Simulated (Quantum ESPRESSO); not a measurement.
Consider K4Br2O (I4/mmm).

```cif
data_structure
_symmetry_space_group_name_H-M 'P 1'
_symmetry_Int_Tables_number 1
_cell_length_a 9.0289
_cell_length_b 9.0289
_cell_length_c 9.0289
_cell_angle_alpha 146.892
_cell_angle_beta 146.892
_cell_angle_gamma 47.524
_cell_volume 218.74
loop_
_atom_site_label
_atom_site_type_symbol
_atom_site_fract_x
_atom_site_fract_y
_atom_site_fract_z
_atom_site_occupancy
Br1 Br 0.64610 0.64610 0.00000 1
Br2 Br 0.35390 0.35390 0.00000 1
K3 K 0.84470 0.84470 0.00000 1
K4 K 0.15530 0.15530 0.00000 1
K5 K 0.00000 0.50000 0.50000 1
K6 K 0.50000 0.00000 0.50000 1
O7 O 0.00000 0.00000 0.00000 1
```

Absorber: atom 7, with 6 K at 2.57 Å (octahedral, site symmetry 4/mmm). Method: Quantum ESPRESSO XSpectra, LDA, full core hole (charged cell), 14-atom cell with 7.3 Å between holes, 4×3×4 k points, dipole transitions, Lorentzian half width 0.3 eV up to 4 eV, rising linearly to 2.5 eV at 25 eV (counted from xe0, 0.7 eV below the zero used here).

Question: Predict the near-edge structure at the O K edge.

Main maxima up to 24 eV above the zero (height): 3.5 eV (1.55), 6.6 eV (1.77), 10.0 eV (1.04) and 21.8 eV (0.97). A K edge sees empty p states on the absorber. The total-energy difference plus the lowest empty eigenvalue puts the zero at 531.55 eV. One term is added: -8.83 eV, since the hole is spin-paired here and a spin-polarised one costs that much less in the free atom (computed apart). The photon energy is then 522.72 eV. The functional and the charged cell's background leave an error in such absolute values: in the free atom LDA prices this hole 4.1 eV below PBE (computed apart), and PBE is itself good to a few eV.

The O K spectrum (energy from the lowest empty level; intensity scaled to a mean of 1 over the first 20 eV; the points at xe0, where the cut of filled states can leave a spike, are interpolated; polarised curves are means over the symmetry-equivalent atoms):

| E (eV) | isotropic | ε ⊥ c | ε ∥ c |
| --- | --- | --- | --- |
| -2.0 | 0.03 | 0.03 | 0.03 |
| -1.0 | 0.04 | 0.04 | 0.04 |
| 0.0 | 0.07 | 0.06 | 0.08 |
| 1.0 | 0.19 | 0.16 | 0.25 |
| 2.0 | 0.53 | 0.47 | 0.66 |
| 3.0 | 1.36 | 1.44 | 1.19 |
| 4.0 | 1.33 | 1.29 | 1.40 |
| 5.0 | 1.20 | 1.26 | 1.09 |
| 6.0 | 1.57 | 1.18 | 2.34 |
| 7.0 | 1.66 | 1.44 | 2.11 |
| 8.0 | 1.47 | 1.76 | 0.91 |
| 9.0 | 1.02 | 1.20 | 0.65 |
| 10.0 | 1.04 | 1.18 | 0.77 |
| 11.0 | 0.99 | 1.00 | 0.98 |
| 12.0 | 0.95 | 0.91 | 1.05 |
| 13.0 | 0.97 | 0.89 | 1.12 |
| 14.0 | 0.97 | 0.93 | 1.06 |
| 15.0 | 0.90 | 0.88 | 0.93 |
| 16.0 | 0.84 | 0.85 | 0.83 |
| 17.0 | 0.82 | 0.83 | 0.80 |
| 18.0 | 0.83 | 0.83 | 0.82 |
| 19.0 | 0.86 | 0.86 | 0.88 |
| 20.0 | 0.91 | 0.91 | 0.92 |
| 21.0 | 0.96 | 0.97 | 0.94 |
| 22.0 | 0.97 | 0.98 | 0.94 |
| 23.0 | 0.95 | 0.95 | 0.94 |
| 24.0 | 0.92 | 0.92 | 0.92 |
| 25.0 | 0.90 | 0.89 | 0.91 |
| 26.0 | 0.89 | 0.88 | 0.90 |
| 27.0 | 0.87 | 0.86 | 0.90 |
| 28.0 | 0.85 | 0.84 | 0.88 |
| 29.0 | 0.83 | 0.82 | 0.85 |
| 30.0 | 0.80 | 0.79 | 0.81 |
| 31.0 | 0.77 | 0.76 | 0.78 |
| 32.0 | 0.73 | 0.73 | 0.74 |

The structure is a published determination, not relaxed.

Measured cost of the runs behind these results (LDA, K4Br2O, cutoff 50 Ry), on shared hosts:

| program | run | atoms | k-mesh | core hole | hardware | wall time |
| --- | --- | --- | --- | --- | --- | --- |
| Quantum ESPRESSO's pw.x | SCF | 7 | 7×7×7 | – | 4 MPI ranks of Intel Xeon Platinum 8488C (Sapphire Rapids) | 3.1 min |
| Quantum ESPRESSO's pw.x | SCF | 14 | 3×3×3 | FCH | 4 MPI ranks of Intel Xeon Platinum 8488C (Sapphire Rapids) | 72 s |
| Quantum ESPRESSO's xspectra.x | a stored spectrum broadened anew | 14 | 4×3×4 | FCH | 1 thread of Intel Xeon Platinum 8488C (Sapphire Rapids) | 2.5 s |

Each time is that of one step. Some steps read the files of earlier runs, which need not all be listed here.

[Banner, clock and machine lines of the logs are left out without a mark of their own.]

[Logs are printed without paths, hosts, clocks, repeated set-up lines and the standing remarks that a program may print on its own settings, such as how far it seeks lower states.]

[Hosts, paths, dates, database ids (printed as entryN), source tags and the programs' standing remarks are cut or masked in the printed files.]

[Lists of maxima count a maximum above −3 eV only where it reaches 4 % of the highest in the window and stands out from its surroundings by 2 % of it (1.5 % where it reaches 55 %); shoulders and weaker maxima are passed over, and of the rest the first, up to two pre-edge ones and the few strongest are named.]

[This study's Quantum ESPRESSO runs used version 7.5.]
